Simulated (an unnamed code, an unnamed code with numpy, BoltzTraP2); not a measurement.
# Band extrema and thermoelectric coefficients of SrCl2, part 2 of 3

Wanted: the gap, valleys, effective masses and constant-relaxation-time transport of SrCl2.

unnamed code; DFT LDA, scalar-relativistic, plane waves, PAW.

So far, gap on the ground-state mesh (eV): step 2 (a first look on a coarse mesh) 4.88; step 3 (relaxing the structure) 5.10; step 4 (tighter thresholds) 5.10; step 6 (effective masses) 5.10.

### 7. Boltzmann transport at constant relaxation time

Boltzmann transport with one relaxation time: doping only moves the chemical potential, and τ drops out of the Seebeck and Hall coefficients.

This step: DFT LDA, scalar-relativistic, plane waves, PAW (unnamed code with numpy post-processing).

This step gave:

| Item | Value |
| --- | --- |
| hole density-of-states mass at 300 K | 3.53 m_e, all valleys |
| electron density-of-states mass at 300 K | 1.46 m_e, all valleys; rough where light |
| gap used | 5.101 eV |

Rigid bands, constant relaxation time; rows that the mesh does not resolve are left out; x, y and z agree. Transport, by row, the first 40 of 48 rows:

```
T (K)  doping (cm^-3, + holes)  mu - E_VBM (eV)  S x (uV/K)  sigma/tau x (1/(Ω m s))  kappa_e/tau x (W/(m K s))  S² sigma/tau x (W/(m K² s))  R_H, B along z (cm³/C)  Lorenz number (1e-8 V²/K²)  conductivity mass (m_e)  minority/majority carriers  mean S with tau ~ 1/DOS (uV/K)
  300                 -1.00e21            5.326       -48.4                  3.81e19                    2.66e14                      8.93e10                -0.00644                        2.33                     0.74                    5.70e-91                           -26.5
  300                 -3.00e20            5.203       -98.5                  1.20e19                    7.87e13                      1.16e11                  -0.021                        2.19                    0.706                    2.20e-88                           -63.5
  300                 -1.00e20            5.141      -165.4                  4.04e18                    2.50e13                      1.10e11                 -0.0621                        2.06                    0.698                    7.10e-87                          -121.5
  300                 -3.00e19            5.097      -256.6                  1.22e18                    7.20e12                      8.04e10                  -0.206                        1.97                    0.693                    1.30e-85                          -208.8
  300                 -1.00e19            5.064      -347.5                  4.08e17                    2.36e12                      4.92e10                  -0.617                        1.93                    0.691                    1.40e-84                          -298.2
  300                 -3.00e18            5.032      -449.9                  1.22e17                    7.05e11                      2.48e10                   -2.05                        1.92                    0.691                    1.60e-83                            -400
  300                 -1.00e18            5.003      -544.2                  4.08e16                    2.34e11                      1.21e10                   -6.16                        1.91                     0.69                    1.50e-82                          -494.1
  300                 -1.00e17            4.943      -742.4                  4.08e15                    2.34e10                       2.25e9                   -61.6                        1.91                     0.69                    1.50e-80                          -692.2
  300                  1.00e17           0.1918       865.2                  2.74e15                    1.50e10                       2.05e9                    30.4                        1.82                     1.03                    1.50e-80                           816.9
  300                  1.00e18           0.1322       666.8                  2.74e16                    1.50e11                      1.22e10                    3.04                        1.82                     1.03                    1.50e-82                           618.6
  300                  3.00e18           0.1037       572.2                  8.21e16                    4.49e11                      2.69e10                    1.01                        1.82                     1.03                    1.70e-83                             524
  300                  1.00e19           0.0723       468.7                  2.74e17                    1.50e12                      6.01e10                   0.304                        1.83                     1.03                    1.50e-84                           420.8
  300                  3.00e19           0.0429       374.8                  8.22e17                    4.52e12                      1.15e11                   0.101                        1.83                     1.03                    1.60e-85                           327.6
  300                  1.00e20           0.0083       273.6                  2.75e18                    1.53e13                      2.06e11                  0.0301                        1.86                     1.03                    1.20e-86                           228.4
  300                  3.00e20          -0.0297       185.8                  8.28e18                    4.75e13                      2.86e11                 0.00982                        1.91                     1.02                    9.50e-88                           144.2
  300                  1.00e21          -0.0913       103.2                  2.72e19                    1.65e14                      2.90e11                 0.00274                        2.02                     1.03                    2.60e-89                            71.2
  600                 -1.00e21            5.314         -92                  3.71e19                    4.72e14                      3.14e11                -0.00647                        2.12                     0.76                    1.20e-45                           -53.7
  600                 -3.00e20             5.18      -166.7                  1.17e19                    1.39e14                      3.25e11                 -0.0212                        1.99                    0.723                    5.30e-44                          -119.2
  600                 -1.00e20            5.099        -250                  3.95e18                    4.56e13                      2.47e11                 -0.0631                        1.92                    0.714                    7.50e-43                          -197.5
  600                 -3.00e19            5.028      -349.1                  1.19e18                    1.35e13                      1.45e11                   -0.21                         1.9                    0.711                    9.90e-42                          -294.6
  600                 -1.00e19            4.969      -442.4                  3.97e17                    4.50e12                      7.77e10                  -0.629                        1.89                     0.71                    9.40e-41                          -387.3
  600                 -3.00e18            4.906      -545.7                  1.19e17                    1.35e12                      3.55e10                    -2.1                        1.88                    0.709                    1.10e-39                          -490.3
  600                 -1.00e18            4.848      -640.2                  3.97e16                    4.49e11                      1.63e10                   -6.28                        1.88                    0.709                    9.60e-39                          -584.8
  600                 -1.00e17            4.729      -838.6                  3.97e15                    4.49e10                       2.79e9                   -62.8                        1.88                    0.709                    9.60e-37                          -783.1
  600                  1.00e17           0.4416       950.3                  2.62e15                    2.72e10                       2.36e9                    26.7                        1.73                     1.08                    9.70e-37                           901.3
  600                  1.00e18           0.3225       751.9                  2.62e16                    2.72e11                      1.48e10                    2.67                        1.73                     1.08                    9.60e-39                           702.9
  600                  3.00e18           0.2657       657.2                  7.85e16                    8.17e11                      3.39e10                   0.889                        1.73                     1.08                    1.10e-39                           608.3
  600                  1.00e19           0.2032       553.5                  2.62e17                    2.72e12                      8.01e10                   0.267                        1.74                     1.08                    9.60e-41                           504.6
  600                  3.00e19           0.1457       459.1                  7.84e17                    8.18e12                      1.65e11                  0.0887                        1.74                     1.08                    1.10e-41                           410.4
  600                  1.00e20           0.0812       356.2                  2.61e18                    2.74e13                      3.31e11                  0.0264                        1.75                     1.08                    9.10e-43                             308
  600                  3.00e20            0.018       264.1                  7.77e18                    8.32e13                      5.42e11                 0.00863                        1.78                     1.09                    8.90e-44                             217
  600                  1.00e21          -0.0657       168.8                  2.51e19                    2.87e14                      7.15e11                 0.00239                        1.91                     1.12                    5.30e-45                           124.2
  900                 -1.00e21            5.293      -127.2                  3.55e19                    6.13e14                      5.74e11                -0.00654                        1.92                    0.794                    2.40e-30                           -78.7
  900                 -3.00e20            5.141      -213.3                  1.12e19                    1.86e14                      5.11e11                 -0.0215                        1.84                    0.753                    5.60e-29                          -159.6
  900                 -1.00e20            5.038      -301.8                  3.79e18                    6.16e13                      3.46e11                 -0.0641                        1.81                    0.743                    6.40e-28                          -245.5
  900                 -3.00e19            4.938      -403.2                  1.14e18                    1.85e13                      1.86e11                  -0.213                        1.79                    0.739                    7.70e-27                          -345.8
  900                 -1.00e19             4.85      -497.2                  3.82e17                    6.15e12                      9.44e10                   -0.64                        1.79                    0.738                    7.10e-26                          -439.4
  900                 -3.00e18            4.756      -600.7                  1.15e17                    1.84e12                      4.13e10                   -2.13                        1.79                    0.738                    8.00e-25                          -542.8
  900                 -1.00e18            4.671      -695.3                  3.82e16                    6.14e11                      1.85e10                   -6.39                        1.79                    0.738                    7.20e-24                          -637.4
  900                 -1.00e17            4.492      -893.7                  3.82e15                    6.14e10                       3.05e9                   -63.9                        1.79                    0.738                    7.20e-22                          -835.8
```

Mean of the diagonal. The Seebeck coefficient by p-type doping:

```
p-type doping (cm^-3)  300 K (μV/K)  600 K (μV/K)  900 K (μV/K)
               1.0e17           865           950          1009
               1.0e18           667           752           811
               3.0e18           572           657           716
               1.0e19           469           554           613
               3.0e19           375           459           518
               1.0e20           274           356           415
               3.0e20           186           264           322
               1.0e21           103           169           226
```

The density of states has structure finer than the step of the table below, so its rows give means over 0.25 eV, whole bins alone (the curve runs from -1.5 to 6.58 eV). Peaks (eV: height): -0.420: 8.94, 5.900: 5.44.

Table of density of states by energy, zero at the valence-band maximum; means over each step:

energy (eV), density of states (states/eV/cell) and a bar:
```
    -1.25       3.60 ###############
    -1.00       3.82 ################
    -0.75       4.27 ##################
    -0.50       7.20 ##############################
    -0.25       3.03 #############
     0.00       0.47 ##
     0.25       0.00 
     0.50       0.00 
     0.75       0.00 
     1.00       0.00 
     1.25       0.00 
     1.50       0.00 
     1.75       0.00 
     2.00       0.00 
     2.25       0.00 
     2.50       0.00 
     2.75       0.00 
     3.00       0.00 
     3.25       0.00 
     3.50       0.00 
     3.75       0.00 
     4.00       0.00 
     4.25       0.00 
     4.50       0.00 
     4.75       0.00 
     5.00       0.01 
     5.25       0.41 ##
     5.50       0.93 ####
     5.75       2.14 #########
     6.00       3.92 ################
     6.25       2.28 #########
```

Settings: bands on 14×14×14 points, 692 star functions (5 a point), sums on 90×90×90; no shift of the gap.

The thermal density-of-states mass of electrons, 1.5 mₑ, agrees with 1.4 mₑ from the curvature and the valley count.

### 8. The same bands in BoltzTraP2

A public code on the same bands checks the own sums.

This step: DFT LDA, scalar-relativistic, plane waves, PAW; rigid bands, constant relaxation time (BoltzTraP2 26.3.1).

Run with:

```console
$ btp2 -vv -n 2 interpolate -m 8 -e -0.2 -E 0.2 boltztrap.boltztrap
$ btp2 -vv -n 2 integrate interpolation.bt2 300:1000:300
```

The job ended after 8.5 s (2 threads of Arm Neoverse N1, shared host; peak memory 0.51 GiB; 10 s of CPU time).

(Part 2 of 3 ends here.)

[Launcher and loader lines and one remark on files are left out of these logs.]

[Logs are printed without paths, hosts, clocks, repeated set-up lines and the standing remarks that a program may print on its own settings, such as how far it seeks lower states.]

[Hosts, paths, dates, database ids (printed as entryN), source tags and the programs' standing remarks are cut or masked in the printed files.]
